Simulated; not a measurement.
**GaS (P6_3/mmc): converging the G0W0 gap**

Aim: see how the G0W0 gap of GaS (P6_3/mmc) on PBE moves with empty bands and screening cutoff, and what each rung costs.

Program: an electronic-structure code. Level of theory: G0W0 on PBE, plane waves, PAW. Results are calculated unless marked as measured.

This is a report of a sequence of runs, with most program output left out.

### 1. Starting point

Symmetry: P6_3/mmc, No. 194, hexagonal system. The conventional cell has a = 3.585 Å, b = 3.585 Å, c = 15.500 Å, α = 90.00°, β = 90.00°, γ = 120.00°. Nearest to Ga lie 3 S at 2.34 Å and 1 Ga at 2.48 Å. Nearest to S lie 3 Ga at 2.34 Å. Farther neighbours and most contacts between anions are not listed.

The cell and positions come from the Crystallography Open Database and are kept as given unless a step says otherwise. The default PAW set here is soft_2. Its files were made with PBE.

### 2. 210 empty bands, screening to 66 eV

G0W0 replaces the xc potential by the self-energy, built once from these orbitals. Only a window of levels is corrected, while the sums run over the empty bands that the input names.

input.yaml

```yaml
crystal:
  lattice:
    - [3.585, 0.0, 0.0]
    - [-1.7925, 3.1047010726, 0.0]
    - [0.0, 0.0, 15.5]
  atoms:
    - { symbol: Ga, position: [0.3333333333, 0.6666666667, 0.17] }
    - { symbol: Ga, position: [0.6666666667, 0.3333333333, 0.67] }
    - { symbol: Ga, position: [0.3333333333, 0.6666666667, 0.33] }
    - { symbol: Ga, position: [0.6666666667, 0.3333333333, 0.83] }
    - { symbol: S, position: [0.3333333333, 0.6666666667, 0.6] }
    - { symbol: S, position: [0.6666666667, 0.3333333333, 0.1] }
    - { symbol: S, position: [0.3333333333, 0.6666666667, 0.9] }
    - { symbol: S, position: [0.6666666667, 0.3333333333, 0.4] }
kpoints:
  mp_grid: { grid: [6, 6, 2] }
hamiltonian:
  xc: pbe
scf:
  occupations: { method: fixed }
gw:
  n_empty_bands: 210
  ecut_chi: 66
  qp_bands: [v2, c2]
  qp_kpoints: band_edges
  screening: { model: contour_deformation }
```

Run with:

```console
dft run input.yaml --threads 3 --pin off --max-ram 64512MiB --backend cuda --events-out ev --progress --plain --runs-dir out --devices 1 --max-vram 24GiB  # rebuilt from the run's record
```

Run time: 16 s. Hardware: 1 × NVIDIA H100 80GB HBM3 (shared by 3 runs) with 3 threads of AMD EPYC 7R13 (Zen 3), shared host; peak memory 1.4 GiB.

This step gave:

- bands summed: 248
- RPA ε∞ on this mesh (eigenvalues): 5.330, 6.858, 6.858
- plane waves in the screening matrix: 219
- q-points in the mesh: 72
- G0W0 gap on the mesh: 2.243 eV
- k of the valence top: 0, 0, 0
- k of the conduction bottom: 0, -0.5, 0
- starting gap on the mesh: 1.576 eV
- Z at the valence top: 0.7686
- Z at the conduction bottom: 0.7955
- least direct G0W0 gap on the computed points: 2.736 eV

The gap on the mesh goes from 1.58 eV to 2.24 eV, a correction of +0.67 eV. Between the two edge states, bare exchange in place of the xc potential would open the gap by 5.72 eV, and correlation takes back 5.06 eV.

### 3. 594 empty bands, screening to 132 eV

Another rung: the empty bands reach about as high as the screening cutoff, so the two stay in balance.

input.yaml: that of step 2 with these lines changed.

```diff
@@ -21,4 +21,4 @@
 gw:
-  n_empty_bands: 210
-  ecut_chi: 66
+  n_empty_bands: 594
+  ecut_chi: 132
   qp_bands: [v2, c2]
```

Run time: 39 s. Hardware: 1 × NVIDIA H100 80GB HBM3 (shared by 3 runs) with 3 threads; peak memory 2.5 GiB.

This step gave:

| Quantity | Value |
| --- | --- |
| bands summed | 632 |
| RPA ε∞ on this mesh (eigenvalues) | 5.327, 6.817, 6.817 |
| plane waves in the screening matrix | 611 |
| q-points in the mesh | 72 |
| G0W0 gap on the mesh | 2.393 eV |
| k of the valence top | 0, 0, 0 |
| k of the conduction bottom | 0, -0.5, 0 |
| starting gap on the mesh | 1.576 eV |
| Z at the valence top | 0.7647 |
| Z at the conduction bottom | 0.7943 |
| least direct G0W0 gap on the computed points | 2.723 eV |

Against the run with 6×6×2 mesh, 210 empty bands, screening to 66 eV, the gap moves by +0.15 eV.

### 4. 1278 empty bands, screening to 220 eV

input.yaml: that of step 3 with these lines changed.

```diff
@@ -21,4 +21,4 @@
 gw:
-  n_empty_bands: 594
-  ecut_chi: 132
+  n_empty_bands: 1278
+  ecut_chi: 220.0
   qp_bands: [v2, c2]
```

Elapsed: 85 s, on 1 × NVIDIA H100 80GB HBM3 (shared by 3 runs) with 3 threads; peak memory 5.7 GiB; 2.8 min of CPU time.

This step gave:

```
bands summed                                 : 1316
RPA ε∞ on this mesh (eigenvalues)            : 5.329, 6.815, 6.815
plane waves in the screening matrix          : 1327
G0W0 gap on the mesh                         : 2.458 eV
k of the valence top                         : 0, 0, 0
k of the conduction bottom                   : 0, -0.5, 0
starting gap on the mesh                     : 1.576 eV
least direct G0W0 gap on the computed points : 2.663 eV
```

Against the run with 6×6×2 mesh, 594 empty bands, screening to 132 eV, the gap moves by +0.07 eV.

### 5. Changing the frequency model: 6×6×2 mesh, 1278 empty bands, screening to 220 eV, plasmon pole

A plasmon pole stands in for the full frequency dependence of the screening; this run shows what that costs in accuracy.

input.yaml: that of step 4 with these lines changed.

```diff
@@ -25,2 +25,2 @@
   qp_kpoints: band_edges
-  screening: { model: contour_deformation }
+  screening: { model: godby_needs }
```

It took 3.2 min on 1 × NVIDIA H100 80GB HBM3 (shared by 3 runs) with 3 threads; peak memory 10 GiB.

This step gave:

* bands summed: 1316
* plasmon-pole fit frequency: 24.65 eV
* RPA ε∞ on this mesh (eigenvalues): 5.329, 6.815, 6.815
* plane waves in the screening matrix: 1327
* G0W0 gap on the mesh: 2.435 eV
* k of the valence top: 0, 0, 0
* k of the conduction bottom: 0, -0.5, 0
* starting gap on the mesh: 1.576 eV
* least direct G0W0 gap on the computed points: 2.717 eV

Against the run with 6×6×2 mesh, 1278 empty bands, screening to 220 eV, the gap moves by −0.02 eV.

### 6. Changing the files and raising the bands: 6×6×2 mesh, 1894 empty bands, screening to 286 eV, hard PAW files

Other atomic data (hard PAW) test the pseudisation: the cutoff goes from 420 to 1020 eV and the valence electrons from 76 to 108, which opens shells that were frozen. Bands and screening cutoff change too, so the step is no clean test of the files.

input.yaml: that of step 5 with these lines changed.

```diff
@@ -18,2 +18,3 @@
   xc: pbe
+  pseudopotentials: { kind: paw, source: dft }
 scf:
@@ -21,6 +22,6 @@
 gw:
-  n_empty_bands: 1278
-  ecut_chi: 220.0
+  n_empty_bands: 1894
+  ecut_chi: 286.0
   qp_bands: [v2, c2]
   qp_kpoints: band_edges
-  screening: { model: godby_needs }
+  screening: { model: contour_deformation }
```

Run time: 4.9 min. Hardware: 1 × NVIDIA H100 80GB HBM3 (shared by 3 runs) with 3 threads; peak memory 16 GiB; 9 min of CPU time.

Numbers from this step:

- bands summed: 1948
- RPA ε∞ on this mesh (eigenvalues): 5.325, 6.814, 6.814
- plane waves in the screening matrix: 1843
- G0W0 gap on the mesh: 2.482 eV
- k of the valence top: 0, 0, 0
- k of the conduction bottom: 0, -0.5, 0
- starting gap on the mesh: 1.577 eV
- least direct G0W0 gap on the computed points: 2.710 eV

Against the run with 6×6×2 mesh, 1278 empty bands, screening to 220 eV, the gap moves by +0.02 eV.

### 7. The runs together

Times are wall times on 1 × NVIDIA H100 80GB HBM3 (shared by 3 runs) with 3 threads of AMD EPYC 7R13 (Zen 3), shared host, good to a factor of about two.

```csv
mesh,files,frequency,bands summed,cutoff (eV),start (eV),G0W0 (eV),time,host memory (GiB)
6×6×2,default PAW,contour deformation,248,66,1.576,2.243,16 s,1.4
6×6×2,default PAW,contour deformation,632,132,1.576,2.393,39 s,2.5
6×6×2,default PAW,contour deformation,1316,220,1.576,2.458,85 s,5.7
6×6×2,default PAW,plasmon pole,1316,220,1.576,2.435,3.2 min,10
6×6×2,hard PAW,contour deformation,1948,286,1.577,2.482,4.9 min,16
```

The parts of the quasiparticle energy at the two band edges (eV; QP = start + Σx + Σc − Vxc):

```csv
run,edge,start,Σx,Σc,Vxc,Z,QP
248 bands,valence top,6.35,-17.55,1.68,-15.52,0.77,6.01
248 bands,conduction bottom,7.93,-8.09,-3.38,-11.79,0.80,8.25
632 bands,valence top,6.35,-17.55,1.35,-15.52,0.76,5.67
632 bands,conduction bottom,7.93,-8.09,-3.56,-11.79,0.79,8.07
1316 bands,valence top,6.35,-17.55,1.19,-15.52,0.76,5.52
1316 bands,conduction bottom,7.93,-8.09,-3.65,-11.79,0.79,7.98
```

### 8. Summary of results

```
248 bands, 66 eV                    : 2.243 eV
632 bands, 132 eV                   : 2.393 eV
1316 bands, 220 eV                  : 2.458 eV
estimated limit in bands and cutoff : 2.52 eV
mesh and start                      : 6×6×2, PBE
```

In words: A line in one over the bands through the two highest rungs gives 2.52 eV, +0.06 eV from the top rung; the pair below gives 2.49 eV, in fair agreement. The rungs stand 0.28 eV (248 bands), 0.13 eV (632 bands) and 0.06 eV (1316 bands) from it. From 248 to 1316 bands the gap moves by +0.22 eV while the time grows 5.4-fold. Σc changes by −0.49 eV at the valence top and −0.27 eV at the conduction bottom, so both edges matter. The plasmon-pole model gives −0.02 eV against contour deformation, 3 % of the correction (the least direct gap moves by +0.05 eV), and saved no time in this program. With hard PAW files and 1948 bands the gap is 2.48 eV; the line for the default PAW files gives 2.48 eV at that count, a difference of +0.004 eV that holds the line's own error too. The cheapest rung within 0.1 eV of this estimate is that with 1316 bands (85 s). The many-body steps are scalar-relativistic: spin-orbit coupling is not in them.

[Paths, hosts, dates, memory and timing lines, banners, echoed tables and standing remarks are left out of the program output.]

[Logs are printed without paths, hosts, clocks, repeated set-up lines and the standing remarks that a program may print on its own settings, such as how far it seeks lower states.]

[Runs of the session that timed out or met a known fault of the program may be left out.]

[Cells called generated may have been cut or substituted from an entry of the Crystallography Open Database or the Materials Project.]

[Hosts, paths, dates, database ids (printed as entryN), source tags and the programs' standing remarks are cut or masked in the printed files.]
